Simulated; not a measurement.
# The antisite Li_Sb in Li5SbO5 (C2/m) at charge 0, part 2 of 2

How does the lattice of Li5SbO5 (C2/m) respond to Li_Sb at charge 0, and which states lie at the filling edge? The model is a cell of 88 host atoms with 1 Sb taken out and 1 Li put in.

Plane-wave PAW DFT, PBEsol and r2SCAN; relaxation and single points of a defect supercell.

So far: Set-up; Geometry, PBEsol.

### Step 3. Levels and charges at this geometry

Level of this step: plane-wave PAW DFT, PBEsol; single point of a neutral defect supercell on the structure relaxed with PBEsol.

Defect states can disperse in a cell of this size, so the energy is taken again at a 2×2×2 shifted mesh, on the relaxed structure. This run also reports how far each state near the gap is spread, and the spin density at the nuclei.

The sampling is now a 2×2×2 shifted mesh.

Input file q0_M2.point/input.yaml:

```yaml
crystal:
  checkpoint: "../q0_M2.relax.run"
  host: checkpoint
basis:
  ecutwfc: 420
  xc_grid: 2
hamiltonian:
  xc: pbesol
kpoints:
  mp_grid: { grid: [2, 2, 2], shift: [0.5, 0.5, 0.5] }
magnetization:
  spin_polarized: true
  initial_magnetization: 2
  spin_locking: { lock_magnetization: hard }
scf:
  occupations: { method: fermi_dirac, width: 0.01 }
  max_iter: 80
output:
  forces: true
  eigenvalues: true
  charged_corrections:
    epsilon: [3.28, 3.42, 3.24]
    static_epsilon: [[14.06, 0.0, 0.71], [0.0, 11.71, 0.0], [0.71, 0.0, 10.3]]
    defect_position: [0.5, 0.5, 0.5]
  eigenstates: { localisation: true }
  populations: true
  efg: {}
  band_densities: [{ bands: [v1, v1] }, { bands: [c1, c1] }]
  write_density: true
  write_potential: true
  volumetric_format: npy
checkpoint:
  read: "../q0_M2.relax.run"
  write: "../q0_M2.point.run"
  compress: false
  write_wavefunctions: false
  write_every: 100000
```

The run is started by

```sh
dft run input.yaml --threads 4 --pin off --max-ram 7536MiB --backend cpu --events-out ev --progress --plain --runs-dir out
```

Numbers of over 12 decimals in the logs are rounded to 6 here.

The program printed:

```text
[...]
crystal.checkpoint: the structure is that of <dir>, a `relax` run, at its step 16: its result, under pbesol at a charge of 0 e; 88 atoms read, 0 with a starting moment; crystal.structure_sha256 for this input is
Sb: output.efg is read without spin–orbit coupling, which moves field gradients at and beside such atoms by some per cent and up to a factor of two; PAW files take it under magnetization.noncollinear and magnetization.spin_orbit
[...]
Crystal: 88 atoms, lattice volume = 855.080 Å³
Basis set: ecut = 420 eV, 16739 PW (Γ), exchange–correlation on 144×144×160 points (8 copies of the dense FFT grid, shifted against one another)
Bands: 323, of which v1, the nominal top of the filled ones, is band 234 counted from 1 (233 counted from 0)
Symmetry: 1 space group operations
[...]
k-points: 4 of 8 (time reversal used)
[...]
Starting moments: Σ|m| = 2 μB on 88 of 88 sites; this step starts from the density that it was given
[...]
SCF iter   1: F=—  HF=-75671.980366 eV  |F-HF|=—  |Δ(HF+E_count)|=         —  Δρ=6.28e-3 (↑4.98e-3 ↓6.28e-3)  dr2=1.12e0  dr2_m=7.06e-2  M=2.000 μB ∫|m|=2.956 μB  β_m=0.30  ethr=2.40e-4  ⟨swp⟩=12.8  Hψ=20404  notcnv=0  defer=20
[...]
spin=Collinear: Kerker preconditioning applied to the charge; magnetization (m = ρ↑ − ρ↓) channel mixes plain (no charge-response kernel on spin).
SCF iter   2: F=—  HF=-75671.903630 eV  |F-HF|=—  |Δ(HF+E_count)|=   7.67e-2  Δρ=2.92e-3 (↑2.73e-3 ↓2.92e-3)  dr2=1.71e-1  dr2_m=2.07e-2  M=2.000 μB ∫|m|=3.306 μB  β_m=0.28  ethr=2.40e-4  ⟨swp⟩=2.4  Hψ=3181  notcnv=0  defer=113
[...]
SCF iter  46: F=-75671.903745 eV  HF=-75671.903745 eV  |F-HF|=3.70e-8  |Δ(HF+E_count)|=   1.31e-9  Δρ=8.61e-7 (↑8.00e-7 ↓8.61e-7)  dr2=4.89e-8  dr2_m=9.27e-10  M=2.000 μB ∫|m|=3.067 μB  ethr=2.14e-11  ⟨swp⟩=16.1  Hψ=20420  notcnv=0
SCF 1 converged in 46 iterations: F = -75671.903745 eV  dr2 = 4.89e-8
[...]
SCF converged after 46 iterations
Stability checked in part: among states of this total moment the steps that led to this state did not find it unstable. No probe was made; neither looks for a lower state of another moment (fixed_total_moment; see scf.lower_state_search)
Magnetization: 2.0000 μB (235.0000 up, 233.0000 down)
Absolute magnetization: 3.0708 μB (∫|ρ↑−ρ↓|, with the PAW one-centre terms)
[...]
Per-site moments (μB) at R_I (Å): [(0.000233838, 0.783758), (0.00019156, 0.799557), (0.0031549, 0.795187), [... 85 left out ...]
Free energy (F): -75671.903745 eV
[...]
Internal energy: -75671.893400 eV  (E = F + TS)
E sigma→0 (E₀):  -75671.898572 eV
Entropy (-TS):   -0.010345 eV (-0.118 meV/atom)
Fermi energy:    4.569276 (↑ 4.525621, ↓ 4.612930) eV
[...]
--- Forces (eV/Å), atoms counted from 1 ---
  atom   1  Li    -0.03647023    -0.00308092     0.04984124
  atom   2  Li     0.00682094    -0.00129573     0.06655507
  atom   3  Li    -0.09422167    -0.00037513    -0.04776239
  [... 5 atoms left out ...]
  atom   9  O      0.03732130     0.01749703    -0.06081940
  [... 12 atoms left out ...]
  atom  22  O     -0.01085626    -0.00606856     0.01889786
  [... 18 atoms left out ...]
  atom  41  O      0.00072063     0.13790109     0.00261595
  [... 17 atoms left out ...]
  atom  59  Li     0.06011179    -0.05349251     0.00525934
  [... 3 atoms left out ...]
  atom  63  O      0.00031764    -0.16745303     0.00145114
  [... 9 atoms left out ...]
  atom  73  O      0.00349571     0.00053775    -0.02220985
  [... 7 atoms left out ...]
  atom  81  Li     0.09293565    -0.00327395     0.04949540
  [... 1 atom left out ...]
  atom  83  Li    -0.00184442    -0.00505479    -0.00102376
  [... 3 atoms left out ...]
  atom  87  O     -0.02571567     0.01643603     0.05364355
  [... 1 atom left out ...]
  max |Σ_I F_I| component: 2.43e-5 eV/Å
--- PAW observables at the nuclei: V_zz in 10²¹ V/m², potentials from the cell's mean, atoms counted from 1 ---
  [... 4 lines on atoms farther from the defect left out ...]
  atom   3  Li V_zz =    -0.098316   η = 0.3882   by run symmetry: allowed
            electrostatic potential = -169.254165 V   contact ρ = 93.134352 e/Å³   contact ρ_s (e/Å³): all electrons +0.004342, valence +0.004848
  [... 10 lines on atoms farther from the defect left out ...]
  atom   9  O  V_zz =    +9.943121   η = 0.2864   by run symmetry: allowed
[...]
atom  22  O  V_zz =    +9.951026   η = 0.1038   by run symmetry: allowed
[...]
atom  41  O  V_zz =    -3.381397   η = 0.3585   by run symmetry: allowed
[...]
atom  59  Li V_zz =    +0.156356   η = 0.9150   by run symmetry: allowed
[...]
atom  63  O  V_zz =    -3.572399   η = 0.2334   by run symmetry: allowed
[...]
atom  73  O  V_zz =    +9.868164   η = 0.1052   by run symmetry: allowed
[...]
atom  81  Li V_zz =    -0.099151   η = 0.3977   by run symmetry: allowed
[...]
atom  83  Li V_zz =    -0.106372   η = 0.3804   by run symmetry: allowed
[...]
atom  87  O  V_zz =    +9.910501   η = 0.2784   by run symmetry: allowed
[...]
--- Band table (eV; the first three rows and the last of 8) ---
[...]
[... further k-points left out ...]
--- Löwdin populations: 88 sites ---
  site symbol       q [e]    m [muB]
     0     Li      2.2619     0.0003
     1     Li      2.2457     0.0002
     2     Li      2.2655    -0.0021
  [... 5 atoms left out ...]
     8      O      6.9044     0.5650
  [... 12 atoms left out ...]
    21      O      6.9578     0.5137
  [... 18 atoms left out ...]
    40      O      6.8779    -0.1224
  [... 17 atoms left out ...]
    58     Li      2.2665    -0.0009
  [... 3 atoms left out ...]
    62      O      6.8737    -0.1148
  [... 9 atoms left out ...]
    72      O      6.9588     0.5115
  [... 7 atoms left out ...]
    80     Li      2.2655    -0.0020
  [... 1 atom left out ...]
    82     Li      2.2678    -0.0108
  [... 3 atoms left out ...]
    86      O      6.9032     0.5664
  [... 1 atom left out ...]
  spilling = 0.009418 (of n_electrons = 468.000000)
--- Band densities, each state counted as filled ---
  window                                       electrons  max residual (eV)  cut levels
  bands: [v1, v1]                    1.000000 + 1.000000             2.7e-7           0
  bands: [c1, c1]                    1.000000 + 1.000000             5.4e-6           0
```

Elapsed: 8.9 min, on 4 threads of Arm Neoverse V2, shared host; peak memory 5.6 GiB; 33 min of CPU time.

The column dr2 measures how far the density is from self-consistency, as an energy; F and HF (Harris–Foulkes) agree once it is small.

Under PBEsol at a 2×2×2 shifted mesh the largest force component on this structure is 0.17 eV/Å, so it isn't at rest in these settings.

From eigenstates.tsv, first k-point; energies on the run's zero. The participation number counts the atoms that a state is spread over, of 88; bands count from 0.

```csv
spin,band,energy (eV),occupation,participation,largest share on,share
down,227,4.349,1.00,33.6,O42,0.06
down,228,4.417,1.00,21.7,O19,0.08
down,229,4.443,1.00,10.3,O19,0.15
down,230,4.480,1.00,19.8,O73,0.12
down,231,4.584,0.95,16.0,O41,0.11
down,232,4.615,0.46,13.4,O73,0.13
down,233,4.623,0.27,9.2,O63,0.20
down,234,5.037,0.00,6.2,O9,0.22
down,235,5.101,0.00,7.0,O87,0.21
down,236,8.139,0.00,43.8,Sb50,0.06
down,237,8.457,0.00,29.2,Sb61,0.07
up,228,4.290,1.00,20.2,O52,0.11
up,229,4.312,1.00,18.4,O52,0.10
up,230,4.321,1.00,16.5,O8,0.10
up,231,4.383,1.00,32.5,O51,0.06
up,232,4.426,1.00,27.2,O19,0.07
up,233,4.448,1.00,10.0,O19,0.15
up,234,4.554,0.06,9.5,O63,0.19
up,235,4.660,0.00,9.3,O41,0.19
up,236,8.121,0.00,43.2,Sb50,0.06
up,237,8.440,0.00,29.2,Sb61,0.07
up,238,8.587,0.00,33.0,Sb50,0.07
```

Valence electrons by atom (Löwdin), nearest atoms first, with the excess over far atoms of the same element, which can also hold differences between inequivalent host sites (the log counts sites from 0):

```csv
atom,distance from the centre (Å),electrons,excess
Li83,0.00,2.268,0.010
O87,1.99,6.903,-0.123
O9,2.00,6.904,-0.122
O73,2.03,6.959,-0.068
O22,2.03,6.958,-0.069
O41,2.06,6.878,-0.149
O63,2.06,6.874,-0.153
Li81,2.53,2.266,0.008
```

The largest moments in the atoms' spheres: O87 0.47, O9 0.47, O22 0.41, O73 0.41, O41 -0.10, O63 -0.10 μB.

Isotropic hyperfine couplings from the contact spin densities (Fermi contact term with core polarisation, no dipolar part), the largest:

```csv
atom,isotope,distance from the centre (Å),contact spin density (e/Å³),A (MHz)
Sb72,121Sb,5.80,-0.370,-29.5
Sb17,121Sb,4.03,0.299,23.8
O87,17O,1.99,0.322,-14.5
O9,17O,2.00,0.317,-14.3
O22,17O,2.03,0.289,-13.0
O73,17O,2.03,0.284,-12.8
Li83,7Li,0.00,-0.0517,-6.7
Sb28,121Sb,6.55,-0.0773,-6.2
Sb50,121Sb,6.54,-0.0737,-5.9
Sb61,121Sb,5.24,-0.0624,-5.0
```

Spin density in the ac plane at fractional y = 0.500, through the centre, with atoms of Li and Sb and O within 0.45 Å of it.

Ten even steps from '_' (0.00 e/Å³) to '@' (0.21 e/Å³), each cell a mean:
```
__________________________________________________________
__________________________________________________________
__________________________________________________________
__________________________________________________________
__________________________________________________________
__________________________________________________________
__________________________________________________________
________________________..______::##--..__________________
______________________::**::____++@@--____________________
______________________++@@::____..::______________________
______________________::::________________________________
__________________________________________________________
__________________________________________________________
________________________________::++..____________________
______________________::==..__..**@@..____________________
____________________..##%%::____::::______________________
____________________..--::________________________________
__________________________________________________________
__________________________________________________________
__________________________________________________________
__________________________________________________________
__________________________________________________________
__________________________________________________________
__________________________________________________________
```
Columns run along a (10.5 Å), rows up along c (11.6 Å). Atoms in or near the plane, at fractional coordinates: Li at (0.02, 0.25), Sb at (0.00, 0.00), O at (0.09, 0.41), Li at (0.99, 0.75), Sb at (0.00, 0.50), O at (0.91, 0.58), Li at (0.50, 0.25), Sb at (0.50, 0.00), Li at (0.50, 0.75), Li at (0.50, 0.50).

Electrostatic potential energy in the ac plane at fractional y = 0.500, through the centre, with atoms of Li and Sb and O within 0.45 Å of it. With pseudopotentials it is smooth inside the atoms' cores, unlike the true potential.

Values in eV, 13 rows by 16 columns, each cell a mean:
```
-17  -7   2   8   8   7  -6 -20 -18  -7   0   8   8   7  -6 -20
  4  -1   2   8   8  -1  -6   2   4  -1   1   8   8  -1  -6   2
 -6   6   9   8   8   2   4   0  -8   5   9   8   8   1   3  -1
 -9   7   9   9   8   9   7 -10 -10   5   5   9   8   9   6 -13
  6   2   2   9   9   6  -3   6   9  -4  -5   8   8   5  -1   6
-15  -8   6   9   8   2  -4   5   1   7   9   8   8  -9 -13  -9
-20 -12   4   8   8   9   8 -11 -16   5   9   8   8   8  -6 -21
 -6 -10 -18   6   8   9   7   6   7  -4  -6   8   9   8  -1 -10
  4   4   6   8   8   1  -8   7   6   2   7   9   8   5   2   7
-19   1   9   9   9   9   7  -9 -17   4   9   9   8   9   8  -7
  1   3  -7   7   8   9   8   0   1   4  -5   7   8   9   8   2
 -3  -4  -1   8   8   3  -7   2  -3  -3  -1   8   8   4  -6   2
-20 -14   5   8   8   6  -4 -18 -20 -14   5   8   8   7  -3 -18
```
Columns run along a (10.5 Å; values clipped at the 3rd and 97th percentile), rows up along c (11.6 Å). Atoms in or near the plane, at fractional coordinates: Li at (0.02, 0.25), Sb at (0.00, 0.00), O at (0.09, 0.41), Li at (0.99, 0.75), Sb at (0.00, 0.50), O at (0.91, 0.58), Li at (0.50, 0.25), Sb at (0.50, 0.00), Li at (0.50, 0.75), Li at (0.50, 0.50).

Valence density in the ac plane at fractional y = 0.500, through the centre, with atoms of Li and Sb and O within 0.45 Å of it. It is the smooth field of the valence electrons, not physical close to the nuclei.

Values in e/Å³, 13 rows by 16 columns, each cell a mean:
```
 4  1  1  0  0  0  1  4  4  1  1  0  0  0  1  4
 0  1  1  0  0  1  1  0  0  1  1  0  0  1  1  0
 1  0  0  0  0  1  1  1  1  0  0  0  0  1  1  1
 2  0  0  0  0  0  0  2  2  0  1  0  0  0  0  2
 0  1  1  0  0  1  1  0  0  1  1  0  0  1  1  0
 2  1  0  0  0  1  1  0  0  0  0  0  0  2  2  1
10  1  1  0  0  0  0  2  3  0  0  0  0  0  1  7
 1  2  3  1  0  0  0  0  0  1  1  0  0  0  1  1
 0  1  0  0  0  1  1  0  0  1  1  0  0  1  1  0
 4  0  0  0  0  0  0  2  3  0  0  0  0  0  0  1
 0  1  2  0  0  0  0  0  0  1  1  0  0  0  0  0
 0  1  1  0  0  1  1  1  0  1  1  0  0  1  1  1
 9  1  0  0  0  1  1  5  9  1  0  0  0  0  1  4
```
Columns run along a (10.5 Å), rows up along c (11.6 Å). Atoms in or near the plane, at fractional coordinates: Li at (0.02, 0.25), Sb at (0.00, 0.00), O at (0.09, 0.41), Li at (0.99, 0.75), Sb at (0.00, 0.50), O at (0.91, 0.58), Li at (0.50, 0.25), Sb at (0.50, 0.00), Li at (0.50, 0.75), Li at (0.50, 0.50).

### Step 4. Single point on the relaxed structure, r2SCAN

r2SCAN on the same structure is run to see how far the result rests on the functional, though not on the errors that semilocal functionals share; the sampling changes too, to one point at (¼, ¼, ¼), so differences hold both changes.

The sampling is now one point at (¼, ¼, ¼).

Input file q0_M2.r2scan/input.yaml:

```yaml
crystal:
  checkpoint: "../q0_M2.relax.run"
  host: checkpoint
basis:
  ecutwfc: 500
  xc_grid: 2
hamiltonian:
  xc: r2scan
kpoints:
  mp_grid: { grid: [1, 1, 1], shift: [0.25, 0.25, 0.25] }
magnetization:
  spin_polarized: true
  initial_magnetization: 2
  spin_locking: { lock_magnetization: hard }
scf:
  occupations: { method: fermi_dirac, width: 0.01 }
  max_iter: 80
output:
  forces: true
  eigenvalues: true
  charged_corrections:
    epsilon: [3.28, 3.42, 3.24]
    static_epsilon: [[14.06, 0.0, 0.71], [0.0, 11.71, 0.0], [0.71, 0.0, 10.3]]
    defect_position: [0.5, 0.5, 0.5]
checkpoint:
  write: "../q0_M2.r2scan.run"
  compress: false
  write_wavefunctions: false
  write_every: 100000
```

The program printed:

```text
[...]
Warning: This run holds its total moment fixed (magnetization.spin_locking.lock_magnetization: hard) and mixes its density by anderson or broyden (scf.mixing.algorithm, typed or taken by auto). [...]
[...]
Crystal: 88 atoms, lattice volume = 855.080 Å³
Basis set: ecut = 500 eV, 21709 PW (Γ), exchange–correlation on 160×160×180 points (8 copies of the dense FFT grid, shifted against one another)
Bands: 323, of which v1, the nominal top of the filled ones, is band 234 counted from 1 (233 counted from 0)
Symmetry: 1 space group operations
[...]
k-points: 1
[...]
Starting moments: Σ|m| = 2 μB on 4 of 88 sites
[...]
--- Forces (eV/Å), atoms counted from 1 ---
  atom   1  Li    -0.05128312    -0.02648027    -0.02736533
  atom   2  Li     0.01827528    -0.00524792     0.00343493
  atom   3  Li    -0.09454485    -0.01626538    -0.03126193
  [... 5 atoms left out ...]
  atom   9  O     -0.19705767    -0.03099960    -0.18767412
  [... 12 atoms left out ...]
  atom  22  O     -0.04390429    -0.00719069     0.01409371
  [... 18 atoms left out ...]
  atom  41  O      0.04722792     0.06175896     0.00955397
  [... 17 atoms left out ...]
  atom  59  Li    -0.00214874    -0.07984637    -0.00271747
  [... 3 atoms left out ...]
  atom  63  O      0.01204509     0.01463309     0.04893100
  [... 9 atoms left out ...]
  atom  73  O     -0.14834240     0.12183073     0.12011070
  [... 7 atoms left out ...]
  atom  81  Li     0.11428431    -0.01976151     0.00754929
  [... 1 atom left out ...]
  atom  83  Li     0.21870795     0.02044234     0.04919610
  [... 3 atoms left out ...]
  atom  87  O     -0.21469754    -0.13916930    -0.20593250
  [... 1 atom left out ...]
  max |Σ_I F_I| component: 6.84e-4 eV/Å
--- Band table (eV) ---
[...]
[key lines of the parts left out:]
SCF converged after 40 iterations
Magnetization: 2.0000 μB (235.0000 up, 233.0000 down)
Free energy (F): -76714.604688 eV
Fermi energy:    4.336800 (↑ 4.312538, ↓ 4.410172) eV
```

The job ended after 3.6 min (4 threads; peak memory 4 GiB; 14 min of CPU time).

Under r2SCAN at one point at (¼, ¼, ¼) the largest force component on this structure is 0.26 eV/Å, so it isn't at rest in these settings. Filled and empty levels lie 0.17 eV apart, against -0.10 eV under PBEsol at the same k-points.

The largest moments in the atoms' spheres: O9 0.64, O87 0.61, O22 0.49, O63 0.17, O88 -0.09, O75 0.09 μB.

### Step 5. Outcome

| Property | Result |
| --- | --- |
| charge | 0 |
| total moment | 2.00 μB, locked in the input |
| energy gained in the first finished relaxation of this state as set up | 1.72 eV, from the randomly displaced start |
| largest displacement from the ideal sites (PBEsol) | 0.34 Å |
| neighbours of Li83 (PBEsol) | O 1.99, O 1.99, O 2.03, O 2.03, O 2.06, O 2.06 Å |
| move of Li83 off its site | 0.00 Å |
| states at the filling edge | filled in part |
| largest moment in an atom's sphere | 0.47 μB on O87; 1 other comes within a tenth of that |
| largest moment in an atom's sphere | 0.64 μB on O9; 1 other comes within a tenth of that |

At charge 0 the cell relaxes by 1.72 eV from its start (a figure that depends in part on that start) in its first finished relaxation; after the last one (PBEsol) atoms stand up to 0.34 Å from the ideal sites. The energy fell by 1.717 eV from the randomly displaced start; against the sites as typed, O19 ends farthest off, by 0.34 Å, once the mean shift is taken out. Under PBEsol at a 2×2×2 shifted mesh the largest force component on this structure is 0.17 eV/Å, so it isn't at rest in these settings. Under PBEsol at a 2×2×2 shifted mesh, some levels at the filling edge are filled in part, under a smearing of 0.01 eV. Limits: the images are only 8.1 Å apart; PBEsol makes the gap too small and tends to spread out bound carriers; spin–orbit coupling, which can matter with heavy atoms, is left out; force components of up to 0.17 eV/Å remain in a run at the final settings.

[Logs are printed without paths, hosts, clocks, repeated set-up lines and the standing remarks that a program may print on its own settings, such as how far it seeks lower states.]

[Hosts, paths, dates, database ids (printed as entryN), source tags and the programs' standing remarks are cut or masked in the printed files.]

[A defect's name tells the site on which it was built; relaxed atoms can leave that site.]

[For some hosts the program warned that the k-mesh of the response run may be too coarse for force constants and the static dielectric constant; such warnings are not shown here.]
